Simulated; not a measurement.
## Charge state +1 of Br_C in SiC (F-43m)

How does the lattice of SiC (F-43m) respond to Br_C at charge +1, and which states lie at the filling edge? The model is a cell of 54 host atoms with 1 C taken out and 1 Br put in.

Main program and level: unnamed code; plane-wave PAW DFT, r2SCAN; relaxation and single points of a defect supercell at fixed charge in a uniform background.

## (1) The starting structure

The cell holds 54 atoms: 27 Si, 26 C and 1 Br. Cell: a = 9.242 Å, b = 9.242 Å, c = 9.242 Å, α = 60.0°, β = 60.0°, γ = 60.0°. It derives from SiC (space group F-43m). Nearest the centre at fractional (0.417, 0.417, 0.417): Br28 at 0.00 Å, Si29 at 1.89 Å, Si33 at 1.89 Å, Si45 at 1.89 Å, Si27 at 1.89 Å, C46 at 3.08 Å, C34 at 3.08 Å, C16 at 3.08 Å. The cell carries charge +1.

As a file:

```xyz
54
Lattice="0.0000 6.5349 6.5349 6.5349 0.0000 6.5349 6.5349 6.5349 0.0000" Properties=species:S:1:pos:R:3 pbc="T T T"
Si    0.0000    0.0000    0.0000
C     1.0891    1.0891    1.0891
Si    2.1783    2.1783    0.0000
C     3.2674    3.2674    1.0891
Si    4.3566    4.3566    0.0000
C     5.4457    5.4457    1.0891
Si    2.1783    0.0000    2.1783
C     3.2674    1.0891    3.2674
Si    4.3566    2.1783    2.1783
C     5.4457    3.2674    3.2674
Si    6.5349    4.3566    2.1783
C     7.6240    5.4457    3.2674
Si    4.3566    0.0000    4.3566
C     5.4457    1.0891    5.4457
Si    6.5349    2.1783    4.3566
C     7.6240    3.2674    5.4457
Si    8.7132    4.3566    4.3566
C     9.8023    5.4457    5.4457
Si    0.0000    2.1783    2.1783
C     1.0891    3.2674    3.2674
Si    2.1783    4.3566    2.1783
C     3.2674    5.4457    3.2674
Si    4.3566    6.5349    2.1783
C     5.4457    7.6240    3.2674
Si    2.1783    2.1783    4.3566
C     3.2674    3.2674    5.4457
Si    4.3566    4.3566    4.3566
Br    5.4457    5.4457    5.4457
Si    6.5349    6.5349    4.3566
C     7.6240    7.6240    5.4457
Si    4.3566    2.1783    6.5349
C     5.4457    3.2674    7.6240
Si    6.5349    4.3566    6.5349
C     7.6240    5.4457    7.6240
Si    8.7132    6.5349    6.5349
C     9.8023    7.6240    7.6240
Si    0.0000    4.3566    4.3566
C     1.0891    5.4457    5.4457
Si    2.1783    6.5349    4.3566
C     3.2674    7.6240    5.4457
Si    4.3566    8.7132    4.3566
C     5.4457    9.8023    5.4457
Si    2.1783    4.3566    6.5349
C     3.2674    5.4457    7.6240
Si    4.3566    6.5349    6.5349
C     5.4457    7.6240    7.6240
Si    6.5349    8.7132    6.5349
C     7.6240    9.8023    7.6240
Si    4.3566    4.3566    8.7132
C     5.4457    5.4457    9.8023
Si    6.5349    6.5349    8.7132
C     7.6240    7.6240    9.8023
Si    8.7132    8.7132    8.7132
C     9.8023    9.8023    9.8023
```

The host's dielectric constants go in as inputs: 7.06 for the electrons alone, 10.43 with the ions, computed on the host (DFPT, PBEsol, on the r2SCAN cell), and a cell off the functional's own equilibrium shifts the ionic part.

The cell's shortest repeat is 9.2 Å.

## (2) Geometry, r2SCAN

Each atom starts 0.05 Å or so off its site in a random direction: a symmetric start keeps its symmetry, and would miss off-centre moves and Jahn–Teller distortions. Forces are taken on a 2×2×2 shifted mesh. The cell holds 1 electron fewer than the neutral one, with a uniform background that keeps it neutral on the whole.

The input, qp1.relax/input.yaml:

```yaml
crystal:
  lattice:
    - [0.0, 2.17829624, 2.17829624]
    - [2.17829624, 0.0, 2.17829624]
    - [2.17829624, 2.17829624, 0.0]
  atoms:
    - { symbol: Si, position: [0.0, 0.0, 0.0] }
    - { symbol: C, position: [0.25, 0.25, 0.25] }
  supercell: [3, 3, 3]
  defects: [{ substitution: { at: 27, symbol: Br } }]
total_charge: 1
basis:
  ecutwfc: 500
  xc_grid: 2
hamiltonian:
  xc: r2scan
  pseudopotentials: { kind: paw, paw: { folder: soft_1 } }
kpoints:
  mp_grid: { grid: [2, 2, 2], shift: [0.5, 0.5, 0.5] }
scf:
  occupations: { method: fixed }
  max_iter: 60
output:
  forces: true
  charged_corrections: { epsilon: 7.06, static_epsilon: 10.43 }
relax:
  f_tol: 0.02
  max_steps: 80
  random_displacement: { amplitude: 0.05, seed: 7294 }
checkpoint:
  write: "../qp1.relax.run"
  compress: false
  write_wavefunctions: true
  write_every: 100000
```

The run is started by

```bash
> dft run input.yaml --threads 4 --pin off --max-ram 7536MiB --backend cpu --events-out ev --progress --plain --runs-dir out
```

Numbers of over 12 decimals in the logs are rounded to 6 here.

Log:

```text
[... repeated set-up lines and file paths are left out, and long positions are rounded to six places ...]
Engine: dft, x86_64-unknown-linux-gnu
Pseudopotentials: kind: paw
Pseudopotential: Si, paw, valence charge 4, recommended cutoff 500 eV (meta_gga), soft_1/Si.paw
Pseudopotential: C, paw, valence charge 4, recommended cutoff 500 eV (meta_gga), soft_1/C.paw
Pseudopotential: Br, paw, valence charge 7, recommended cutoff 500 eV (meta_gga), soft_1/Br.paw
Functional definition: r2SCAN
  parameter k0 = 0.174
  parameter k1 = 0.065
  parameter a1 = 4.9479
  exchange = r2scan_x(k0 = k0, k1 = k1, a1 = a1)
  correlation = r2scan_c
Crystal: 54 atoms, lattice volume = 558.142 Å³
Basis set: ecut = 500 eV, 14163 PW (Γ), exchange–correlation on 144×144×144 points (8 copies of the dense FFT grid, shifted against one another)
Bands: 163, of which v1, the nominal top of the filled ones, is band 109 counted from 1 (108 counted from 0)
Symmetry: 1 space group operations
k-points: 4 of 8 (time reversal used)
Non-local potential: Si, projectors of the file, l = 0: 2, l = 1: 2, l = 2: 1
Non-local potential: C, projectors of the file, l = 0: 2, l = 1: 2, l = 2: 1
Non-local potential: Br, projectors of the file, l = 0: 2, l = 1: 2, l = 2: 2
PAW form: soft (Blöchl's): semilocal exchange-correlation on the pseudo side does not see the compensation charge
PAW frozen core: Si, regenerated for the run's functional (the file was generated under x = pbe(κ = 0.804, μ = 0.219515), c = pbe(β = 0.066725))
PAW frozen core: C, regenerated for the run's functional (the file was generated under x = pbe(κ = 0.804, μ = 0.219515), c = pbe(β = 0.066725))
PAW frozen core: Br, regenerated for the run's functional (the file was generated under x = pbe(κ = 0.804, μ = 0.219515), c = pbe(β = 0.066725))
PAW one-centre angular grid: Si, 302 points (default); XC on 160 Gauss nodes
PAW one-centre angular grid: C, 302 points (default); XC on 219 of its mesh's 2255 points in the sphere
PAW one-centre angular grid: Br, 302 points (default); XC on 160 Gauss nodes
Initial density: superposition of atomic densities (chi_scale 0.1, normalization cell, long waves kept (reshape's long-wave potential 0.13 eV rms))
Initial wavefunctions: pseudopotential atomic-orbital guess
Functional: x = r2scan, c = r2scan; τ floored in thin density (d = 2e-4 eV/Å³)
SCF iter   1: F=—  HF=-26637.104246 eV  |F-HF|=—  |Δ(HF+E_count)|=         —  Δρ=1.37e-1  dr2=1.55e2  dr2_τ=1.41e1  ethr=3.10e-3  ⟨swp⟩=5.0  Hψ=2280  notcnv=0  defer=203
preconditioner: auto → Resta (q_TF=auto, 2.333 Å⁻¹)  ε∞=3.9  [insulator: Δε(μ)=0.104 eV  Ē_g=13.716 eV  n_scr=112 (ndim 8)  ℏωp=23.2 eV  f_vac=0.000  ε∞_Penn≈3.9]
SCF iter   2: F=—  HF=-26598.574208 eV  |F-HF|=—  |Δ(HF+E_count)|=    3.85e1  Δρ=4.98e-2  dr2=1.43e1  dr2_τ=1.65e0  ethr=3.10e-3  ⟨swp⟩=5.0  Hψ=1459  notcnv=0  defer=207
SCF iter   3: F=—  HF=-26598.629472 eV  |F-HF|=—  |Δ(HF+E_count)|=   5.53e-2  Δρ=1.95e-2  dr2=1.43e0  dr2_τ=4.71e-2  ethr=3.10e-3  ⟨swp⟩=4.0  Hψ=1282  notcnv=0  defer=205
SCF iter   4: F=—  HF=-26598.905926 eV  |F-HF|=—  |Δ(HF+E_count)|=   2.76e-1  Δρ=2.63e-3  dr2=8.91e-2  dr2_τ=6.88e-3  ethr=6.58e-4  ⟨swp⟩=3.5  Hψ=931  notcnv=0  defer=208
SCF iter   5: F=—  HF=-26598.895592 eV  |F-HF|=—  |Δ(HF+E_count)|=   1.03e-2  Δρ=8.56e-4  dr2=2.86e-3  dr2_τ=1.42e-4  ethr=4.09e-5  ⟨swp⟩=4.0  Hψ=847  notcnv=0  defer=208
SCF iter   6: F=—  HF=-26598.896753 eV  |F-HF|=—  |Δ(HF+E_count)|=   1.16e-3  Δρ=1.85e-4  dr2=2.06e-4  dr2_τ=1.27e-5  ethr=1.31e-6  ⟨swp⟩=2.0  Hψ=1044  notcnv=0  defer=208
SCF iter   7: F=—  HF=-26598.896803 eV  |F-HF|=—  |Δ(HF+E_count)|=   4.99e-5  Δρ=5.47e-5  dr2=2.52e-5  dr2_τ=1.78e-6  ethr=9.45e-8  ⟨swp⟩=2.2  Hψ=877  notcnv=0  defer=208
SCF iter   8: F=-26598.896801 eV  HF=-26598.896801 eV  |F-HF|=3.10e-7  |Δ(HF+E_count)|=   2.20e-6  Δρ=1.41e-5  dr2=1.20e-6  dr2_τ=1.16e-7  ethr=4.59e-9  ⟨swp⟩=5.0  Hψ=2170  notcnv=0
SCF 1 converged in 8 iterations: F = -26598.896801 eV  dr2 = 1.20e-6
  greatest PAW one-centre occupation: 0.949 electrons in one spin orbital (limit 2), on the Br atom at site 27 (counted from 0), in its partial waves of l = 0
relax step   1: F+E_penalty+E_count = -26598.89680087 eV  Δ(F+E_penalty+E_count) = +0.000e0 eV  max|allowed force component| = 1.126e1 eV/Å  Δτ_max = 0.0000 Å  (8 SCF iters, dr2 threshold 1.00e-5 eV, accepted)
[... the SCF cycles and remarks between the steps are left out from here to the last step ...]
relax step   2: F+E_penalty+E_count = -26607.34886916 eV  Δ(F+E_penalty+E_count) = -8.452e0 eV  max|allowed force component| = 4.839e0 eV/Å  Δτ_max = 0.1949 Å  (6 SCF iters, dr2 threshold 1.00e-4 eV, accepted)
relax step   3: F+E_penalty+E_count = -26611.22355913 eV  Δ(F+E_penalty+E_count) = -3.875e0 eV  max|allowed force component| = 1.386e0 eV/Å  Δτ_max = 0.2000 Å  (6 SCF iters, dr2 threshold 1.00e-4 eV, accepted)
relax step   4: F+E_penalty+E_count = -26611.48132896 eV  Δ(F+E_penalty+E_count) = -2.578e-1 eV  max|allowed force component| = 7.585e-1 eV/Å  Δτ_max = 0.2000 Å  (6 SCF iters, dr2 threshold 1.00e-4 eV, accepted)
relax step   5: F+E_penalty+E_count = -26611.61977325 eV  Δ(F+E_penalty+E_count) = -1.384e-1 eV  max|allowed force component| = 1.073e-1 eV/Å  Δτ_max = 0.1318 Å  (6 SCF iters, dr2 threshold 4.72e-5 eV, accepted)
relax step   6: F+E_penalty+E_count = -26611.61514204 eV  Δ(F+E_penalty+E_count) = +4.631e-3 eV  max|allowed force component| = 2.043e-1 eV/Å  Δτ_max = 0.0301 Å  (6 SCF iters, dr2 threshold 7.19e-7 eV, rejected (line search))
relax step   7: F+E_penalty+E_count = -26611.62241980 eV  Δ(F+E_penalty+E_count) = -2.647e-3 eV  max|allowed force component| = 3.092e-2 eV/Å  Δτ_max = 0.0143 Å  (6 SCF iters, accepted)
SCF iter   1: F=—  HF=-26611.622857 eV  |F-HF|=—  |Δ(HF+E_count)|=         —  Δρ=1.28e-4  dr2=1.24e-4  dr2_τ=5.85e-5  ethr=4.98e-7  ⟨swp⟩=5.0  Hψ=1308  notcnv=0  defer=208
SCF iter   2: F=—  HF=-26611.622850 eV  |F-HF|=—  |Δ(HF+E_count)|=   7.93e-6  Δρ=6.78e-5  dr2=2.96e-5  dr2_τ=2.46e-7  ethr=5.70e-8  ⟨swp⟩=3.0  Hψ=1143  notcnv=0  defer=207
SCF iter   3: F=—  HF=-26611.622621 eV  |F-HF|=—  |Δ(HF+E_count)|=   2.28e-4  Δρ=1.75e-5  dr2=3.39e-6  dr2_τ=7.51e-8  ethr=1.36e-8  ⟨swp⟩=2.0  Hψ=845  notcnv=0  defer=191
SCF iter   4: F=—  HF=-26611.622622 eV  |F-HF|=—  |Δ(HF+E_count)|=   2.67e-7  Δρ=6.41e-6  dr2=2.52e-7  dr2_τ=4.57e-9  ethr=1.56e-9  ⟨swp⟩=2.0  Hψ=729  notcnv=0  defer=191
SCF iter   5: F=-26611.622622 eV  HF=-26611.622622 eV  |F-HF|=8.88e-9  |Δ(HF+E_count)|=   2.15e-7  Δρ=1.77e-6  dr2=1.89e-8  dr2_τ=9.85e-10  ethr=4.59e-11  ⟨swp⟩=5.0  Hψ=2291  notcnv=0
SCF 8 converged in 5 iterations: F = -26611.622622 eV  dr2 = 1.89e-8
relax step   8: F+E_penalty+E_count = -26611.62262199 eV  Δ(F+E_penalty+E_count) = -2.022e-4 eV  max|allowed force component| = 1.773e-2 eV/Å  Δτ_max = 0.0026 Å  (5 SCF iters, accepted)
NSCF: frozen V_eff on 4 k-points
the band table was solved once a step of the walk had ended and its energy, with any forces and stress, was formed, with the checks that follow a solve (3807 applications of the Hamiltonian). They found nothing against the state; [...]
iter 1 solved again at ethr=8.70e-12 eV; its pass at ethr=3.10e-3 eV (dr2=1.90e-8 eV) is discarded
SCF iter   1: F=—  HF=-26611.622622 eV  |F-HF|=—  |Δ(HF+E_count)|=         —  Δρ=1.77e-6  dr2=1.89e-8  dr2_τ=9.85e-10  ethr=8.70e-12  ⟨swp⟩=1.0  Hψ=1820  notcnv=0
SCF iter   2: F=-26611.622622 eV  HF=-26611.622622 eV  |F-HF|=7.22e-9  |Δ(HF+E_count)|=   8.42e-9  Δρ=1.07e-6  dr2=5.81e-9  dr2_τ=9.31e-11  ethr=8.69e-12  ⟨swp⟩=3.2  Hψ=1517  notcnv=0
SCF 9 converged in 2 iterations: F = -26611.622622 eV  dr2 = 5.81e-9
NSCF: frozen V_eff on 4 k-points
the band table was solved once a step of the walk had ended and its energy, with any forces and stress, was formed, with the checks that follow a solve (2465 applications of the Hamiltonian). They found nothing against the state; [...]
SCF converged after 2 iterations
Free energy (F): -26611.622622 eV
Harris-Foulkes:  -26611.622622 eV  (|F-HF|=7.22e-9)
Internal energy: -26611.622622 eV  (E = F + TS)
E sigma→0 (E₀):  -26611.622622 eV
Fermi energy:    11.542441 eV
--- Per-component energies (eV) ---
  E_band       = 728.337688
  E_kinetic    = 3665.799872
  E_local      = -2552.807834  (includes V_loc(G=0)·N_el)
  E_nonlocal   = 1218.943280
  E_hartree    = 865.622512
  E_xc         = -2874.429847
  E_vxc        = -3234.802728  (∫ρ·V_xc dr)
  E_paw        = -18973.437663  (= ΣΔE_a)
  E_vpaw       = -250.539639  (= ΣTr[D̂ρ^β])
  E_aug_tail   = 0.000388  (compensation charges beyond the density's cutoff)
  E_vtau       = 150.499321  (kinetic-family band-sum trace: ∫τ·v_τ [+ j·A + Jᵃ·Aᵃ] dr)
  E_ewald      = -7958.447323
  E_core_change = -2.866008  (= ΣΔE_core)
  E_smearing   = -0.000000  (= −TS)
  E_closure    = 0.000000  (closes the sum)
  E_deformation_potential = 18.354498  (in the stress; not in F)
  Σ components = -26611.622622   (vs F -26611.622622, Δ=0.00e0)
--- Forces (eV/Å), atoms counted from 1 ---
  atom   1  Si    -0.00000498     0.00045984     0.00152966
  atom   2  C     -0.00293189    -0.00148308     0.00106438
  [... 9 atoms left out ...]
  atom  12  C      0.00148083    -0.00006660    -0.00446725
  [... 3 atoms left out ...]
  atom  16  C     -0.00337526    -0.00347660    -0.00615215
  [... 10 atoms left out ...]
  atom  27  Si    -0.00353355     0.00282976    -0.01551621
  atom  28  Br     0.00702887     0.00455997    -0.00698967
  atom  29  Si    -0.00733617    -0.00252422     0.01581631
  atom  30  C     -0.00099076    -0.00305402    -0.01325842
  [... 2 atoms left out ...]
  atom  33  Si     0.01233674     0.01234270     0.00348690
  atom  34  C     -0.00530609    -0.01104589    -0.00184144
  [... 10 atoms left out ...]
  atom  45  Si     0.00707397     0.01765887     0.00249334
  atom  46  C     -0.00684550    -0.00555202    -0.00006404
  [... 8 atoms left out ...]
  max |Σ_I F_I| component: 4.55e-3 eV/Å
--- Charged-cell corrections in eV (Makov–Payne, q = +1.000 e, ε = 10.430) ---
  F (periodic)     = -26611.622622  (uncorrected; the corrections below are reported, never added to it)
  E_corr1          = +0.242156  (monopole, q²α_M/2εL)
  F Makov-Payne    = -26611.380466  (F + E_corr1; no measured alignment; for a localised charge, not one spread in a band: unchecked)
  no potential alignment in this run, which stands beside a crystal: run the host's input off dft write-host-input, and read the two finished runs by dft place-levels (neither reads a slab, a wire or a sheet, whose cell leaves a vacuum)
--- Band table (eV) ---
  k-point 0: bands = ["-9.1763", "-6.3358", "-5.3822", "-4.8746", [... 155 left out ...] "18.0786", "18.4383", "18.6077", "18.6080"]
  k-point 1: bands = ["-9.1717", "-6.0854", "-5.6916", "-5.3043", [... 155 left out ...] "18.2568", "18.2907", "18.3605", "18.4694"]
  [... further k-points left out ...]
--- Relaxed structure (8 steps of the walk, 7 accepted, 0 SCFs on fresh bases) ---
  F+E_penalty+E_count = -26611.62262199 eV   max|allowed force component| = 1.773e-2 eV/Å
  atoms:
    - { symbol: Si, position: [-0.000131, -0.000116, 0.000748] }
    - { symbol: C, position: [0.083126, 0.083162, 0.084052] }
    [... 9 atoms left out ...]
    - { symbol: C, position: [0.079498, 0.418149, 0.752471] }
    [... 3 atoms left out ...]
    - { symbol: C, position: [0.079553, 0.751693, 0.418939] }
    [... 10 atoms left out ...]
    - { symbol: Si, position: [0.312707, 0.312737, 0.313483] }
    - { symbol: Br, position: [0.416362, 0.416445, 0.417400] }
    - { symbol: Si, position: [0.313599, 0.313616, 0.727019] }
    - { symbol: C, position: [0.418289, 0.418288, 0.752398] }
    [... 2 atoms left out ...]
    - { symbol: Si, position: [0.313806, 0.725620, 0.314589] }
    - { symbol: C, position: [0.418208, 0.751601, 0.419103] }
    [... 10 atoms left out ...]
    - { symbol: Si, position: [0.725416, 0.313893, 0.314649] }
    - { symbol: C, position: [0.751596, 0.418198, 0.419085] }
    [... 8 atoms left out ...]
```

The job ended after 2 min (4 threads of Intel Xeon Platinum 8375C at 2.90GHz (Ice Lake), shared host; peak memory 2.8 GiB).

The steps of the relaxation:

```tsv
step	energy less that of the first step (eV)	largest force component (eV/Å)
1	0.0000	11.2564
2	-8.4521	4.8391
3	-12.3268	1.3856
4	-12.5845	0.7585
5	-12.7230	0.1073
6	-12.7183	0.2043
7	-12.7256	0.0309
8	-12.7258	0.0177
```

Relaxation step 6 was tried and not accepted.

The atoms that moved most (Å, from the sites as typed, ahead of the random displacement, the mean shift of all atoms taken out):

```tsv
atom	dx	dy	dz	length
Si27	-0.271	-0.271	-0.271	0.470
Si29	0.259	0.259	-0.259	0.448
Si33	0.256	-0.257	0.256	0.444
Si45	-0.256	0.255	0.256	0.443
C26	-0.021	-0.021	0.020	0.036
C22	-0.021	0.020	-0.021	0.036
C10	0.020	-0.021	-0.021	0.036
C30	0.019	0.019	0.020	0.034
```

The largest force component ends at 0.0177 eV/Å, within the tolerance of 0.02 eV/Å. The energy fell by 12.73 eV, counted from the randomly displaced start.

Neighbours of Br28 at the end:

```tsv
atom	distance (Å)
Si45	2.332
Si33	2.333
Si29	2.336
Si27	2.349
C10	3.104
C22	3.104
C12	3.105
C26	3.105
C24	3.105
C16	3.106
C40	3.106
C32	3.106
C44	3.107
C30	3.113
C34	3.114
C46	3.114
```

[end of part 1 of 2]

[Logs are printed without paths, hosts, clocks, repeated set-up lines and the standing remarks that a program may print on its own settings, such as how far it seeks lower states.]

[Hosts, paths, dates, database ids (printed as entryN), source tags and the programs' standing remarks are cut or masked in the printed files.]

[A defect's name tells the site on which it was built; relaxed atoms can leave that site.]

[For some hosts the program warned that the k-mesh of the response run may be too coarse for force constants and the static dielectric constant; such warnings are not shown here.]
